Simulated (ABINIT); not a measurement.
An input for ABINIT 10.8.3 (TlBr (Pm-3m)):

```
acell 3*1.0 Angstrom
rprim 
  3.980000000000 0.000000000000 0.000000000000
  0.000000000000 3.980000000000 0.000000000000
  0.000000000000 0.000000000000 3.980000000000
ntypat 2
znucl 81 35
natom 2
typat 1 2
xred 
  0.000000000000 0.000000000000 0.000000000000
  0.500000000000 0.500000000000 0.500000000000
pp_dirpath "pseudos"
pseudos "Tl.upf, Br.upf"
ecut 34
ngkpt 6 6 6
nshiftk 1
shiftk 0 0 0
kptopt 1
chksymbreak 0
nband 24
occopt 1
tolvrs 1e-10
nstep 60
prtwf 0
optforces 0
optstress 0
indata_prefix "in"
outdata_prefix "out"
tmpdata_prefix "tmp"
```

```sh
OMP_NUM_THREADS=1 mpirun -n 4 abinit run.abi > log
```

Question: Estimate wall time and host memory on 4 MPI ranks of Intel Xeon Platinum 8488C (Sapphire Rapids), shared host.

It took 19 s; on shared hardware allow 9.4 s to 37 s. Peak host memory was 0.34 GiB.

[Paths, hosts, dates, memory and timing lines, banners, echoed tables and standing remarks are left out of the program output.]

[Logs are printed without paths, hosts, clocks, repeated set-up lines and the standing remarks that a program may print on its own settings, such as how far it seeks lower states.]

[Runs of the session that timed out or met a known fault of the program may be left out.]

[Hosts, paths, dates, database ids (printed as entryN), source tags and the programs' standing remarks are cut or masked in the printed files.]

[G0W0 gaps are taken among the corrected bands and points alone; a level outside them can change the order at an edge.]

[Where the unnamed code stands beside ABINIT at settings called matched, ABINIT's density can come from a denser mesh and the files from another edition; pairs whose starting gaps differed by over 0.03 eV were left out, so agreement reads better than it is.]
